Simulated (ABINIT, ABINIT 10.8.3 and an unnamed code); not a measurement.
# Te2Mo (P6_3/mmc): one GW calculation in two programs

Wanted: a cross-check of GW on Te2Mo (P6_3/mmc) between programs and kinds of potentials.

Method: PBE and many-body steps on it, plane waves, in ABINIT 10.8.3 and the unnamed code.

**1. Starting point**

The structure is hexagonal, space group P6_3/mmc (No. 194). The conventional cell has a = 3.518 Å, b = 3.518 Å, c = 13.974 Å, α = 90.00°, β = 90.00°, γ = 120.00°. Nearest to Te lie 3 Mo at 2.72 Å. Nearest to Mo lie 6 Te at 2.72 Å. Farther neighbours and most contacts between anions are not listed.

The cell and positions come from the Crystallography Open Database and are kept as given unless a step says otherwise. Spin-orbit coupling is left out unless a step names it.

**2. Empty states on the mesh, 3×3×1 mesh, 824 bands**

This step: ABINIT 10.8.3; DFT, PBE, plane waves, norm-conserving pseudopotentials.

The sums over transitions need many empty states on a uniform mesh; this step solves for them.

run.abi reads:

```
acell 3*1.0 Angstrom
rprim 
  3.518200000003 -0.000000000001 0.000000000000
  -1.759100000001 3.046850575598 0.000000000000
  0.000000000000 0.000000000000 13.973600000000
ntypat 2
znucl 52 42
natom 6
typat 1 1 1 1 2 2
xred 
  0.333333333333 0.666666666667 0.621000000000
  0.666666666667 0.333333333333 0.121000000000
  0.333333333333 0.666666666667 0.879000000000
  0.666666666667 0.333333333333 0.379000000000
  0.333333333333 0.666666666667 0.250000000000
  0.666666666667 0.333333333333 0.750000000000
pp_dirpath "pseudos"
pseudos "Te.upf, Mo.upf"
ecut 39
ngkpt 3 3 1
nshiftk 1
shiftk 0 0 0
kptopt 1
chksymbreak 0
iscf -2
irdden 1
istwfk *1
nband 824
nbdbuf 74
tolwfr 1e-09
nstep 60
prtvol 0
indata_prefix "in"
outdata_prefix "out"
tmpdata_prefix "tmp"
```

Launch:

```bash
> OMP_NUM_THREADS=1 mpirun -n 8 abinit run.abi > log
```

Numbers of over 12 decimals in the logs are rounded to 6 here.

The log of the run:

```text
.Version 10.8.3 of ABINIT. v10.8.2 released Aug 2026.

 Symmetries : space group P6_3/m m c (#194); Bravais hP (primitive hexag.)
[... echo of the input left out ...]
== DATASET  1 ==================================================================
-   mpi_nproc: 8, omp_nthreads: 1 (-1 if OMP is not activated)
-    --> not optimal distribution: autoparal keyword recommended in input file <--

--- !DatasetInfo
iteration_state: {dtset: 1, }
dimensions: {natom: 6, nkpt: 3, mband: 824, nsppol: 1, nspinor: 1, nspden: 1, mpw: 11799, }
cutoff_energies: {ecut:  39.0, pawecutdg:  -1.0, }
[...]
6.00125    6.00705    6.01004    6.02272    6.02276    6.04299    6.05082    6.05184
   6.06265    6.07905    6.08252    6.09009    6.09744    6.09900    6.10084    6.10537
 prteigrs : prtvol=0 or 1, do not print more k-points.

== END DATASET(S) ==============================================================
================================================================================

 -outvars: echo values of variables after computation  --------
            nband         824
             nkpt           3
          spgroup         194
 [... the other variables as echoed above ...]

 Calculation completed.
```

Run time: 24 min. Hardware: 8 MPI ranks of Intel Xeon Platinum 8488C (Sapphire Rapids), shared host; peak memory 1.5 GiB; 3.2 h of CPU time.

This step gave:

- gap: 0.9744 eV
- k of the valence top: 0, 0, 0
- k of the conduction bottom: 0.3333, 0.3333, 0
- least direct gap: 1.038 eV
- k points computed: 3
- lowest point of the top converged band, above the valence top: 144.1156 eV

On this mesh the gap is 0.974 eV.

The density comes from a self-consistent run that is not shown.

**3. Screening, 3×3×1 mesh, 342 bands, screening to 141.5 eV**

The RPA dielectric matrix is built and inverted for each q.

This step: RPA screening on PBE, plane waves, norm-conserving pseudopotentials.

Changes to run.abi since step 2:

```diff
@@ -24,10 +24,11 @@
 chksymbreak 0
-iscf -2
-irdden 1
 istwfk *1
-nband 824
-nbdbuf 74
-tolwfr 1e-09
-nstep 60
-prtvol 0
+occopt 1
+irdwfk 1
+optdriver 3
+nband 342
+ecuteps 5.2
+inclvkb 2
+awtr 1
+symchi 1
 indata_prefix "in"
```

The log of the run:

```text
.Version 10.8.3 of ABINIT. v10.8.2 released Aug 2026.

 Symmetries : space group P6_3/m m c (#194); Bravais hP (primitive hexag.)
[... echo of the input left out ...]
== DATASET  1 ==================================================================
-   mpi_nproc: 8, omp_nthreads: 1 (-1 if OMP is not activated)

--- !DatasetInfo
iteration_state: {dtset: 1, }
dimensions: {natom: 6, nkpt: 3, mband: 342, nsppol: 1, nspinor: 1, nspden: 1, mpw: 11799, }
cutoff_energies: {ecut:  39.0, pawecutdg:  -1.0, }
electrons: {nelect:   1.24000000E+02, charge:   0.00000000E+00, occopt:   1.00000000E+00, tsmear:   1.00000000E-02, }

 SCREENING: Calculation of the susceptibility and dielectric matrices

 Based on a program developped by R.W. Godby, V. Olevano, G. Onida, and L. Reining.
 Incorporated in ABINIT by V. Olevano, G.-M. Rignanese, and M. Torrent.
.Using double precision arithmetic ; gwpc =  8

[... cell and pseudopotentials left out ...]
--------------------------------------------------------------------------------

 ==== K-mesh for the wavefunctions ====
 Number of points in the irreducible wedge :     3
[... list of points left out ...]
 Together with 24 symmetry operations and time-reversal symmetry
 yields     9 points in the full Brillouin Zone.

 ==== Q-mesh for the screening function ====
 Number of points in the irreducible wedge :     3
[... list of points left out ...]
 Together with 24 symmetry operations and time-reversal symmetry
 yields     9 points in the full Brillouin Zone.

 setmesh: FFT mesh size selected  =    24x   24x  108
          total number of points  =        62208

 vcoul_init : cutoff-mode = AUXILIARY_FUNCTION
 q-points for optical limit:   1
     1)      0.000010    0.000020    0.000030

- screening: taking advantage of time-reversal symmetry
- Maximum band index for partially occupied states nbvw = 62
- Remaining bands to be divided among processors   nbcw = 280
- Number of bands treated by each node ~35

 Number of electrons calculated from density =  124.0000; Expected =  124.0000
 average of density, n =  0.122672
 r_s =    1.2485
 omega_plasma =   33.7853 [eV]

 calculating chi0 at frequencies [eV] :
  1    0.000000E+00    0.000000E+00
  2    0.000000E+00    3.378533E+01

--------------------------------------------------------------------------------
  q-point number  1        q = ( 0.000000, 0.000000, 0.000000) [r.l.u.]
--------------------------------------------------------------------------------
[... chi0 elements left out ...]
 For q-point:  0.000010 0.000020 0.000030
  dielectric constant =  20.4259
  dielectric constant without local fields =  23.1501

  Average fulfillment of the sum rule on Im[epsilon] for q-point    1 :     74.48  [%]
[... wings left out ...]
  q-point number  2        q = ( 0.333333, 0.000000, 0.000000) [r.l.u.]
--------------------------------------------------------------------------------
[... chi0 elements left out ...]
  Average fulfillment of the sum rule on Im[epsilon] for q-point    2 :     71.51  [%]

 [... 1 further q-points ...]
```

Elapsed: 2.7 min, on 8 MPI ranks; peak memory 4.6 GiB; 22 min of CPU time.

This step gave:

* ε∞ with local fields, on this mesh, along the program's q direction: 20.43
* the same without local fields: 23.15
* plasma frequency: 33.79 eV
* plane waves in the screening matrix: 573

Local fields lower ε∞ by 12 %. On a Γ-centred mesh this coarse the value itself is usually too large, while a short band sum pulls it down.

**4. ABINIT, norm-conserving, Godby-Needs plasmon pole**

The self-energy is evaluated for the states that the input lists, and the levels follow from it, in one-shot runs by the linearised quasiparticle equation.

This step: G0W0 on PBE, plane waves, norm-conserving pseudopotentials.

Changes to run.abi since step 3:

```diff
@@ -27,8 +27,17 @@
 irdwfk 1
-optdriver 3
+optdriver 4
 nband 342
+gwcalctyp 0
+ecutsigx 39
+symsigma 1
+nkptgw 2
+kptgw 
+  0.0000000000 0.0000000000 0.0000000000
+  0.3333333333 0.3333333333 0.0000000000
+bdgw 
+  61 64
+  61 64
 ecuteps 5.2
-inclvkb 2
-awtr 1
-symchi 1
+irdscr 1
+ppmodel 1
 indata_prefix "in"
```

The log of the run:

```text
.Version 10.8.3 of ABINIT. v10.8.2 released Aug 2026.

 Symmetries : space group P6_3/m m c (#194); Bravais hP (primitive hexag.)
[... echo of the input left out ...]
== DATASET  1 ==================================================================
-   mpi_nproc: 8, omp_nthreads: 1 (-1 if OMP is not activated)

--- !DatasetInfo
iteration_state: {dtset: 1, }
dimensions: {natom: 6, nkpt: 3, mband: 342, nsppol: 1, nspinor: 1, nspden: 1, mpw: 11799, }
cutoff_energies: {ecut:  39.0, pawecutdg:  -1.0, }
electrons: {nelect:   1.24000000E+02, charge:   0.00000000E+00, occopt:   1.00000000E+00, tsmear:   1.00000000E-02, }

 SIGMA: Calculation of the GW corrections

 Based on a program developped by R.W. Godby, V. Olevano, G. Onida, and L. Reining.
 Incorporated in ABINIT by V. Olevano, G.-M. Rignanese, and M. Torrent.
.Using double precision arithmetic ; gwpc =  8

[... cell and pseudopotentials left out ...]
--------------------------------------------------------------------------------

 ==== K-mesh for the wavefunctions ====
 Number of points in the irreducible wedge :     3
[... list of points left out ...]
 Together with 24 symmetry operations and time-reversal symmetry
 yields     9 points in the full Brillouin Zone.

 ==== Q-mesh for screening function ====
 Number of points in the irreducible wedge :     3
[... list of points left out ...]
 Together with 24 symmetry operations and time-reversal symmetry
 yields     9 points in the full Brillouin Zone.

 vcoul_init : cutoff-mode = AUXILIARY_FUNCTION
 q-points for optical limit:   1
     1)      0.000010    0.000020    0.000030
 setmesh: FFT mesh size selected  =    36x   36x  150
          total number of points  =       194400

 Number of electrons calculated from density =  124.0000; Expected =  124.0000
 average of density, n =  0.122672
 r_s =    1.2485
 omega_plasma =   33.7853 [eV]

 === KS Band Gaps ===
  >>>> For spin  1
   Minimum direct gap =   1.0383 [eV], located at k-point      :   0.3333  0.3333  0.0000
   Fundamental gap    =   0.9744 [eV], Top of valence bands at :   0.0000  0.0000  0.0000
                                       Bottom of conduction at :   0.3333  0.3333  0.0000
 SIGMA fundamental parameters:
 PLASMON POLE MODEL  1
 number of plane-waves for SigmaX                11799
 number of plane-waves for SigmaC and W            573
 number of plane-waves for wavefunctions         11799
 number of bands                                   342
 number of independent spin polarizations            1
 number of spinorial components                      1
 number of k-points in IBZ                           3
 number of q-points in IBZ                           3
 number of symmetry operations                      24
 number of k-points in BZ                            9
 number of q-points in BZ                            9
 number of frequencies for dSigma/dE                 9
 frequency step for dSigma/dE [eV]                0.25
 number of omega for Sigma on real axis              0
 max omega for Sigma on real axis  [eV]           0.00
 zcut for avoiding poles [eV]                     0.10

 EPSILON^-1 parameters (SCR file):
 dimension of the eps^-1 matrix on file            573
 dimension of the eps^-1 matrix used               573
 number of plane-waves for wavefunctions         11799
 number of bands                                   342
 number of q-points in IBZ                           3
 number of frequencies                               2
 number of real frequencies                          1
 number of imag frequencies                          1

 matrix elements of self-energy operator (all in [eV])

 Perturbative Calculation

--- !SelfEnergy_ee
iteration_state: {dtset: 1, }
kpoint     : [   0.000,    0.000,    0.000, ]
spin       : 1
KS_gap     :    2.904
QP_gap     :    3.125
Delta_QP_KS:    0.221
data: !SigmaeeData |
     Band     E0 <VxcDFT>   SigX SigC(E0)      Z dSigC/dE  Sig(E)    E-E0       E
       61   9.602 -13.464 -15.349   1.352   0.802  -0.247 -13.892  -0.427   9.175
       62   9.928 -16.262 -16.780   0.552   0.779  -0.284 -16.235   0.026   9.955
       63  12.832 -15.025 -10.693  -4.021   0.794  -0.260 -14.778   0.247  13.080
       64  12.832 -15.025 -10.693  -4.021   0.794  -0.260 -14.778   0.247  13.080

--- !SelfEnergy_ee
iteration_state: {dtset: 1, }
kpoint     : [   0.333,    0.333,    0.000, ]
spin       : 1
KS_gap     :    1.038
QP_gap     :    1.455
Delta_QP_KS:    0.417
data: !SigmaeeData |
     Band     E0 <VxcDFT>   SigX SigC(E0)      Z dSigC/dE  Sig(E)    E-E0       E
       61   9.625 -15.512 -16.602   1.096   0.775  -0.290 -15.507   0.005   9.630
       62   9.864 -16.259 -17.224   1.050   0.774  -0.293 -16.193   0.066   9.930
       63  10.903 -17.026 -12.263  -4.136   0.769  -0.300 -16.544   0.483  11.385
       64  10.903 -17.026 -12.263  -4.136   0.769  -0.300 -16.544   0.483  11.385

== END DATASET(S) ==============================================================
================================================================================

 -outvars: echo values of variables after computation  --------
           etotal      0.0000000000E+00
            nband         342
             nkpt           3
          spgroup         194
 [... the other variables as echoed above ...]

 Calculation completed.
```

The job ended after 22 s (8 MPI ranks; peak memory 2.7 GiB).

This step gave:

| Quantity | Value |
| --- | --- |
| G0W0 gap on the points computed | 1.430 eV |
| starting gap on the mesh | 0.9744 eV |
| k of the valence top | 0, 0, 0 |
| k of the conduction bottom | 0.3333, 0.3333, 0 |
| Z at the valence top | 0.779 |
| Z at the conduction bottom | 0.769 |
| least direct G0W0 gap on the computed points | 1.455 eV |

The gap on the mesh goes from 0.97 eV to 1.43 eV, a correction of +0.46 eV.

**5. Screening, 3×3×1 mesh, 342 bands, screening to 141.5 eV**

This step: RPA screening on PBE, plane waves, norm-conserving pseudopotentials.

Changes to run.abi since step 4:

```diff
@@ -27,17 +27,14 @@
 irdwfk 1
-optdriver 4
+optdriver 3
 nband 342
-gwcalctyp 0
-ecutsigx 39
-symsigma 1
-nkptgw 2
-kptgw 
-  0.0000000000 0.0000000000 0.0000000000
-  0.3333333333 0.3333333333 0.0000000000
-bdgw 
-  61 64
-  61 64
 ecuteps 5.2
-irdscr 1
-ppmodel 1
+inclvkb 2
+awtr 1
+symchi 1
+gwcalctyp 2
+nfreqre 16
+freqremax 40 eV
+nfreqim 8
+spmeth 1
+nomegasf 120
 indata_prefix "in"
```

The log of the run:

```text
.Version 10.8.3 of ABINIT. v10.8.2 released Aug 2026.

 Symmetries : space group P6_3/m m c (#194); Bravais hP (primitive hexag.)
[... echo of the input left out ...]
== DATASET  1 ==================================================================
-   mpi_nproc: 8, omp_nthreads: 1 (-1 if OMP is not activated)

--- !DatasetInfo
iteration_state: {dtset: 1, }
dimensions: {natom: 6, nkpt: 3, mband: 342, nsppol: 1, nspinor: 1, nspden: 1, mpw: 11799, }
cutoff_energies: {ecut:  39.0, pawecutdg:  -1.0, }
electrons: {nelect:   1.24000000E+02, charge:   0.00000000E+00, occopt:   1.00000000E+00, tsmear:   1.00000000E-02, }

 SCREENING: Calculation of the susceptibility and dielectric matrices

 Based on a program developped by R.W. Godby, V. Olevano, G. Onida, and L. Reining.
 Incorporated in ABINIT by V. Olevano, G.-M. Rignanese, and M. Torrent.
.Using double precision arithmetic ; gwpc =  8

[... cell and pseudopotentials left out ...]
--------------------------------------------------------------------------------

 ==== K-mesh for the wavefunctions ====
 Number of points in the irreducible wedge :     3
[... list of points left out ...]
 Together with 24 symmetry operations and time-reversal symmetry
 yields     9 points in the full Brillouin Zone.

 ==== Q-mesh for the screening function ====
 Number of points in the irreducible wedge :     3
[... list of points left out ...]
 Together with 24 symmetry operations and time-reversal symmetry
 yields     9 points in the full Brillouin Zone.

 setmesh: FFT mesh size selected  =    24x   24x  108
          total number of points  =        62208

 vcoul_init : cutoff-mode = AUXILIARY_FUNCTION
 q-points for optical limit:   1
     1)      0.000010    0.000020    0.000030

- screening: taking advantage of time-reversal symmetry
- Maximum band index for partially occupied states nbvw = 62
- Remaining bands to be divided among processors   nbcw = 280
- Number of bands treated by each node ~35

 Number of electrons calculated from density =  124.0000; Expected =  124.0000
 average of density, n =  0.122672
 r_s =    1.2485
 omega_plasma =   33.7853 [eV]

 calculating chi0 at frequencies [eV] :
  1    0.000000E+00    0.000000E+00
  2    2.666667E+00    0.000000E+00
  3    5.333333E+00    0.000000E+00
[...]
23    0.000000E+00    8.604535E+01
 24    0.000000E+00    1.211528E+02

--------------------------------------------------------------------------------
  q-point number  1        q = ( 0.000000, 0.000000, 0.000000) [r.l.u.]
--------------------------------------------------------------------------------
[... chi0 elements left out ...]
  [... further frequencies ...]

 No. of calculated frequencies >  15, stop printing
 For q-point:  0.000010 0.000020 0.000030
  dielectric constant =  19.8720
  dielectric constant without local fields =  23.8511

  Average fulfillment of the sum rule on Im[epsilon] for q-point    1 :     74.49  [%]
[... wings left out ...]
  q-point number  2        q = ( 0.333333, 0.000000, 0.000000) [r.l.u.]
--------------------------------------------------------------------------------
[... chi0 elements left out ...]
  [... further frequencies ...]

 No. of calculated frequencies >  15, stop printing
  Average fulfillment of the sum rule on Im[epsilon] for q-point    2 :     71.49  [%]

 [... 1 further q-points ...]
```

Run time: 3.8 min. Hardware: 8 MPI ranks; peak memory 8.9 GiB; 31 min of CPU time.

This step gave:

```
ε∞ with local fields, on this mesh, along the program's q direction : 19.87
the same without local fields                                       : 23.85
plasma frequency                                                    : 33.79 eV
plane waves in the screening matrix                                 : 573
```

(Part 1 of 3 ends here.)

[Paths, hosts, dates, memory and timing lines, banners, echoed tables and standing remarks are left out of the program output.]

[Logs are printed without paths, hosts, clocks, repeated set-up lines and the standing remarks that a program may print on its own settings, such as how far it seeks lower states.]

[Runs of the session that timed out or met a known fault of the program may be left out.]

[Hosts, paths, dates, database ids (printed as entryN), source tags and the programs' standing remarks are cut or masked in the printed files.]

[G0W0 gaps are taken among the corrected bands and points alone; a level outside them can change the order at an edge.]

[Where the unnamed code stands beside ABINIT at settings called matched, ABINIT's density can come from a denser mesh and the files from another edition; pairs whose starting gaps differed by over 0.03 eV were left out, so agreement reads better than it is.]
